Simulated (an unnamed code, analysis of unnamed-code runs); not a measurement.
# Migration in NaTaO3 (Cmcm): V_O hop (3.2 Å), charge 0, part 4 of 4

How high is the barrier when O changes place in NaTaO3 (Cmcm)? The case: V_O hop (3.2 Å), charge 0, in a cell of 40 host atoms with 1 O taken out.

unnamed code; plane-wave PAW DFT, PBEsol; nudged elastic band between two relaxed defect structures.

So far, barrier forward (eV): step 4 (nudged elastic band, charge 0) 3.20.

### 5. Single point at the start point, PBEsol, denser k-mesh

Three single points on a mesh of more k-points (start, top, end) test the sampling. The start is shown; top and end are run alike.

This step: plane-wave PAW DFT, PBEsol; single point of a defect supercell on a structure of the PBEsol path.

The input, q0.start.mesh/input.yaml:

```yaml
crystal:
  lattice:
    - [7.73046221, 0.0, 0.0]
    - [0.0, 7.81271667, 0.0]
    - [0.0, 0.0, 7.81842712]
  atoms:
    - { symbol: Na, position: [0.00444015, 0.00477824, 0.24875933] }
    - { symbol: Na, position: [0.50718635, 0.50804664, 0.2552365] }
[... 2 atom lines left out ...]
    - { symbol: Na, position: [0.00575932, 0.51461034, 0.24977893] }
[... 1 atom line left out ...]
    - { symbol: Na, position: [-0.00919598, 0.4896607, 0.75384618] }
[... 1 atom line left out ...]
    - { symbol: Ta, position: [0.25881231, 0.75478889, 0.51160102] }
    - { symbol: Ta, position: [0.73979739, 0.24977991, 0.50121308] }
[... 2 atom lines left out ...]
    - { symbol: Ta, position: [0.24013714, 0.24533413, 0.49200519] }
    - { symbol: Ta, position: [0.75589894, 0.74697285, 0.50095189] }
[... 2 atom lines left out ...]
    - { symbol: O, position: [0.2043514, 0.27243942, 0.2506701] }
[... 2 atom lines left out ...]
    - { symbol: O, position: [0.79156792, 0.72872616, 0.75196488] }
    - { symbol: O, position: [0.21805792, 0.77260302, 0.74947743] }
[... 5 atom lines left out ...]
    - { symbol: O, position: [0.00156114, 0.22034638, 0.53932938] }
[... 3 atom lines left out ...]
    - { symbol: O, position: [0.0048654, 0.77569903, 0.46705799] }
[... 2 atom lines left out ...]
    - { symbol: O, position: [0.78510656, 0.49866151, 0.47289992] }
[... 4 atom lines left out ...]
    - { symbol: O, position: [0.78317142, 0.49914915, 0.02869547] }
basis:
  ecutwfc: 420
  xc_grid: 2
hamiltonian:
  xc: pbesol
kpoints:
  mp_grid: { grid: [2, 2, 2], shift: [0.5, 0.5, 0.5] }
scf:
  occupations: { method: fixed }
  max_iter: 60
output:
  forces: true
  eigenvalues: true
checkpoint:
  write: "../q0.start.mesh.run"
  compress: false
  write_wavefunctions: false
  write_every: 100000
```

Started as:

```sh
$ dft run input.yaml --threads 4 --pin off --max-ram 7536MiB --backend cpu --events-out ev --progress --plain --runs-dir out
```

Numbers of over 12 decimals in the logs are rounded to 6 here.

Output:

```text
[...]
Crystal: 39 atoms, lattice volume = 472.201 Å³
Basis set: ecut = 420 eV, 9201 PW (Γ), exchange–correlation on 108×108×108 points (8 copies of the dense FFT grid, shifted against one another)
Bands: 196, of which v1, the nominal top of the filled ones, is band 157 counted from 1 (156 counted from 0)
Symmetry: 1 space group operations
[...]
k-points: 4 of 8 (time reversal used)
[...]
SCF iter   1: F=—  HF=-103201.807748 eV  |F-HF|=—  |Δ(HF+E_count)|=         —  Δρ=1.97e-2  dr2=2.56e0  ethr=1.77e-3  ⟨swp⟩=4.8  Hψ=2646  notcnv=0  defer=132
[...]
SCF iter   3: F=—  HF=-103201.201548 eV  |F-HF|=—  |Δ(HF+E_count)|=   5.86e-2  Δρ=2.33e-3  dr2=6.64e-2  ethr=8.83e-5  ⟨swp⟩=2.0  Hψ=1128  notcnv=0  defer=92
[...]
Fermi energy:    10.472877 eV
[...]
--- Forces (eV/Å), atoms counted from 1 ---
  atom   1  Na    -0.01155646     0.00180736     0.00226585
  atom   2  Na    -0.01399152    -0.00146053     0.00953130
  [... 2 atoms left out ...]
  atom   5  Na     0.01059381    -0.01851102     0.02517048
  [... 1 atom left out ...]
  atom   7  Na     0.02780307    -0.00193810    -0.02766939
  [... 1 atom left out ...]
  atom   9  Ta    -0.22763430    -0.28780879    -0.19248728
  atom  10  Ta     0.11726739     0.04519010     0.02009066
  [... 2 atoms left out ...]
  atom  13  Ta     0.21534916     0.28744039     0.20821238
  atom  14  Ta    -0.06781114     0.02559745     0.02072020
  [... 2 atoms left out ...]
  atom  17  O      0.00282628    -0.06196264    -0.12004818
  [... 9 atoms left out ...]
  atom  27  O     -0.15735024     0.07394333    -0.01875882
  [... 3 atoms left out ...]
  atom  31  O      0.03464951     0.10545648    -0.04005748
  [... 2 atoms left out ...]
  atom  34  O     -0.03347958    -0.03411440     0.01228073
  [... 5 atoms left out ...]
  max |Σ_I F_I| component: 1.38e-5 eV/Å
--- Band table (eV) ---
[...]
[... further k-points left out ...]
[key lines of the parts left out:]
SCF converged after 10 iterations
Free energy (F): -103201.182864 eV
```

Wall time 15 s (4 threads of Arm Neoverse V2, shared host); peak memory 1.9 GiB; 58 s of CPU time.

Read from the output:

* free energy: -103201.1829 eV

### 6. Barrier from single points, PBEsol, denser k-mesh

Analysis of the runs above: barrier from PBEsol single points on the PBEsol path.

It gives:

```
barrier forward  : 3.313 eV
barrier backward : 3.315 eV
end less start   : -0.002122 eV
```

This gives 3.313 eV against the band's 3.203 eV (backward 3.315 against 3.203 eV). This mesh holds only the band's own point and its sign variants, so it tests the average over those and no finer sampling.

### 7. Band with another choice: lower cutoff

A lower cutoff tests how well basis errors cancel along the path.

This step: plane-wave PAW DFT, PBEsol; nudged elastic band between two relaxed defect structures.

The input, q0.try0/input.yaml:

```yaml
crystal:
  lattice:
    - [7.73046221, 0.0, 0.0]
    - [0.0, 7.81271667, 0.0]
    - [0.0, 0.0, 7.81842712]
  atoms:
    - { symbol: Na, position: [0.00444015, 0.00477824, 0.24875933] }
    - { symbol: Na, position: [0.50718635, 0.50804664, 0.2552365] }
    - { symbol: Na, position: [-0.015598, 0.99032199, 0.75517122] }
    - { symbol: Na, position: [0.48989454, 0.4889717, 0.753987] }
    - { symbol: Na, position: [0.00575932, 0.51461034, 0.24977893] }
    - { symbol: Na, position: [0.50952529, 0.00920628, 0.24588034] }
    - { symbol: Na, position: [-0.00919598, 0.4896607, 0.75384618] }
    - { symbol: Na, position: [0.49575257, 0.99578727, 0.75401787] }
    - { symbol: Ta, position: [0.25881231, 0.75478889, 0.51160102] }
    - { symbol: Ta, position: [0.73979739, 0.24977991, 0.50121308] }
    - { symbol: Ta, position: [0.25171351, 0.74965013, 0.01181081] }
    - { symbol: Ta, position: [0.74880722, 0.25027362, 0.00315439] }
    - { symbol: Ta, position: [0.24013714, 0.24533413, 0.49200519] }
    - { symbol: Ta, position: [0.75589894, 0.74697285, 0.50095189] }
    - { symbol: Ta, position: [0.24828534, 0.25203416, -0.00627119] }
    - { symbol: Ta, position: [0.74951461, 0.74979999, 0.0009702] }
    - { symbol: O, position: [0.2043514, 0.27243942, 0.2506701] }
    - { symbol: O, position: [0.71128063, 0.77043457, 0.25177443] }
    - { symbol: O, position: [0.2862372, 0.24198919, 0.74693594] }
    - { symbol: O, position: [0.79156792, 0.72872616, 0.75196488] }
    - { symbol: O, position: [0.21805792, 0.77260302, 0.74947743] }
    - { symbol: O, position: [0.71684954, 0.28048428, 0.75137649] }
    - { symbol: O, position: [0.28433453, 0.72255982, 0.25292969] }
    - { symbol: O, position: [0.77982041, 0.21602063, 0.2512338] }
    - { symbol: O, position: [-0.00020225, 0.78401511, 0.03819322] }
    - { symbol: O, position: [0.4980038, 0.28266751, 0.03810267] }
    - { symbol: O, position: [0.00156114, 0.22034638, 0.53932938] }
    - { symbol: O, position: [0.50167061, 0.70758669, 0.54066055] }
    - { symbol: O, position: [-0.00167029, 0.2151833, 0.96378436] }
    - { symbol: O, position: [0.50009518, 0.71541052, 0.96456055] }
    - { symbol: O, position: [0.0048654, 0.77569903, 0.46705799] }
    - { symbol: O, position: [0.4980328, 0.28268252, 0.46288933] }
    - { symbol: O, position: [0.29663283, -0.00049328, 0.46993499] }
    - { symbol: O, position: [0.78510656, 0.49866151, 0.47289992] }
    - { symbol: O, position: [0.21344256, 0.50073138, -0.02150244] }
    - { symbol: O, position: [0.71518883, -0.00058989, -0.02593781] }
    - { symbol: O, position: [0.71908212, -0.00061465, 0.52853727] }
    - { symbol: O, position: [0.28334082, -0.00010239, 0.02066992] }
    - { symbol: O, position: [0.78317142, 0.49914915, 0.02869547] }
basis:
  ecutwfc: 350
  xc_grid: 2
hamiltonian:
  xc: pbesol
kpoints:
  mp_grid: { grid: [1, 1, 1], shift: [0.25, 0.25, 0.25] }
scf:
  occupations: { method: fixed }
  max_iter: 60
output:
  forces: true
neb:
  images: 3
  f_tol: 0.05
  climbing: true
  initial_path: linear
  max_iterations: 30
  order_check: false
  final_atoms:
    - { symbol: Na, position: [0.01590251, 0.00888195, 0.24711333] }
    - { symbol: Na, position: [0.50949122, 0.50952562, 0.24819289] }
[... 2 atom lines left out ...]
    - { symbol: Na, position: [0.00861821, 0.50885452, 0.2479952] }
[... 1 atom line left out ...]
    - { symbol: Na, position: [-0.00590496, 0.48478227, 0.75224795] }
[... 1 atom line left out ...]
    - { symbol: Ta, position: [0.26011157, 0.74879812, 0.5008165] }
    - { symbol: Ta, position: [0.74140113, 0.24448268, 0.4907301] }
[... 2 atom lines left out ...]
    - { symbol: Ta, position: [0.24417626, 0.25172129, 0.50133191] }
    - { symbol: Ta, position: [0.7596783, 0.75372829, 0.51003705] }
[... 2 atom lines left out ...]
    - { symbol: O, position: [0.20884139, 0.27055354, 0.25044585] }
[... 2 atom lines left out ...]
    - { symbol: O, position: [0.79529006, 0.72758483, 0.75177263] }
    - { symbol: O, position: [0.22016868, 0.78318417, 0.75104331] }
[... 5 atom lines left out ...]
    - { symbol: O, position: [-0.00453617, 0.22312888, 0.53552577] }
[... 3 atom lines left out ...]
    - { symbol: O, position: [-0.0015851, 0.77817887, 0.46308148] }
[... 2 atom lines left out ...]
    - { symbol: O, position: [1.21499475, 0.50017043, 0.52992584] }
[... 4 atom lines left out ...]
    - { symbol: O, position: [0.78679135, 0.49831385, 0.02314255] }
```

Output:

```text
[...]
Warning: basis.ecutwfc = 350 eV is below the records' recommended 420 eV, and the density's cutoff is lower with it unless basis.ecutrho_ratio is high enough to keep the records' density cutoff: compare with a run at a higher cutoff
[...]
parallel-image band execution: 3 concurrent image workers
NEB image 0
Crystal: 39 atoms, lattice volume = 472.201 Å³
Basis set: ecut = 350 eV, 7027 PW (Γ), exchange–correlation on 96×96×96 points (8 copies of the dense FFT grid, shifted against one another)
Bands: 196, of which v1, the nominal top of the filled ones, is band 157 counted from 1 (156 counted from 0)
Symmetry: 1 space group operations
k-points: 1
[...]
SCF iter   1: F=—  HF=-103199.943519 eV  |F-HF|=—  |Δ(HF+E_count)|=         —  Δρ=2.31e-2  dr2=2.79e0  ethr=1.77e-3  ⟨swp⟩=5.0  Hψ=630  notcnv=0  defer=33
[...]
SCF iter  10: F=-103199.282766 eV  HF=-103199.282766 eV  |F-HF|=4.18e-8  |Δ(HF+E_count)|=   9.99e-8  Δρ=4.28e-6  dr2=6.19e-8  ethr=3.18e-11  ⟨swp⟩=4.0  Hψ=582  notcnv=0
SCF 1 converged in 10 iterations: F = -103199.282766 eV  dr2 = 6.19e-8
[...]
NEB image 4
[...]
SCF 2 converged in 10 iterations: F = -103199.283211 eV  dr2 = 6.20e-8
[...]
NEB end point (image 0): max|allowed force component| = 2.604e-2 eV/Å (the criterion of neb.relax_end_points is 1.000e-2)
NEB end point (image 4): max|allowed force component| = 1.409e-2 eV/Å (the criterion of neb.relax_end_points is 1.000e-2)
NEB image 1
[...]
4    5.1770     -0.000445                                 —
  climbing-image geometry (image 2):
  cell:  # Å, volume = 472.2010 Å³
    - [7.73046221, 0.0, 0.0]
    - [0.0, 7.81271667, 0.0]
    - [0.0, 0.0, 7.81842712]
  atoms:
    - { symbol: Na, position: [-0.001755, 0.015111, 0.247379] }
    - { symbol: Na, position: [0.499231, 0.509477, 0.261367] }
    - { symbol: Na, position: [0.001889, 0.983462, 0.755356] }
    - { symbol: Na, position: [0.500549, 0.489162, 0.740894] }
    - { symbol: Na, position: [-0.006725, 0.497236, 0.217226] }
    - { symbol: Na, position: [0.489939, 0.017391, 0.245499] }
    - { symbol: Na, position: [0.007326, 0.503031, 0.785311] }
    - { symbol: Na, position: [0.509535, 0.982675, 0.756883] }
    - { symbol: Ta, position: [0.278006, 0.788243, 0.505411] }
    - { symbol: Ta, position: [0.722171, 0.210745, 0.496842] }
    - { symbol: Ta, position: [0.253950, 0.754959, 0.005470] }
    - { symbol: Ta, position: [0.746379, 0.244239, -0.003161] }
    - { symbol: Ta, position: [0.196401, 0.284842, 0.499665] }
    - { symbol: Ta, position: [0.802552, 0.714263, 0.502614] }
    - { symbol: Ta, position: [0.248209, 0.257132, -0.003935] }
    - { symbol: Ta, position: [0.751765, 0.742049, 0.006216] }
    - { symbol: O, position: [0.205099, 0.267408, 0.254023] }
    - { symbol: O, position: [0.746685, 0.707674, 0.254001] }
    - { symbol: O, position: [0.253030, 0.291273, 0.748168] }
    - { symbol: O, position: [0.795039, 0.731618, 0.748288] }
    - { symbol: O, position: [0.233385, 0.759847, 0.749947] }
    - { symbol: O, position: [0.709179, 0.239118, 0.750345] }
    - { symbol: O, position: [0.291308, 0.759948, 0.251872] }
    - { symbol: O, position: [0.766639, 0.239081, 0.252299] }
[...]
- { symbol: O, position: [0.708177, -0.010114, 0.005293] }
    - { symbol: O, position: [0.701249, -0.027866, 0.494201] }
    - { symbol: O, position: [0.291905, 0.009109, -0.003101] }
    - { symbol: O, position: [0.790537, 0.490320, -0.006342] }
[key lines of the parts left out:]
SCF converged after 8 iterations
Free energy (F): -103196.075092 eV
Fermi energy:    10.407640 eV
```

Wall time 2.7 min (4 threads); peak memory 1.4 GiB.

The run converged with other settings, drawn as a test and not checked for convergence; the results below rest on the first set.

What was changed: lower cutoff.

Its highest image lies 3.21 eV above the start; the sound band gave 3.20 eV.

Here the change did no harm: 3.208 eV against the band's 3.203 eV.

### 8. Results

```
barrier forward                                   : 3.20 eV
barrier backward                                  : 3.20 eV
end less start                                    : 0.00 eV
hop length                                        : 3.35 Å
band iterations, as the log counts them           : 22
barrier from single points, PBEsol, denser k-mesh : 3.31 eV
```

What this shows: The top of the band lies 3.20 eV above the start and 3.20 eV above the end, which are alike in energy and neighbours. On the mesh of more k-points the top lies 3.31 eV above the start and 3.31 eV above the end, so the band's own sampling is not converged. The order of the top as a saddle was not checked for all atoms, so a bent path could be lower. Keep in mind: one k-point off the zone centre stands for the whole zone; periodic copies of the defect are only 7.7 Å apart; spin–orbit coupling, which can matter with heavy atoms, is left out.

[Logs are printed without paths, hosts, clocks, repeated set-up lines and the standing remarks that a program may print on its own settings, such as how far it seeks lower states.]

[Hosts, paths, dates, database ids (printed as entryN), source tags and the programs' standing remarks are cut or masked in the printed files.]
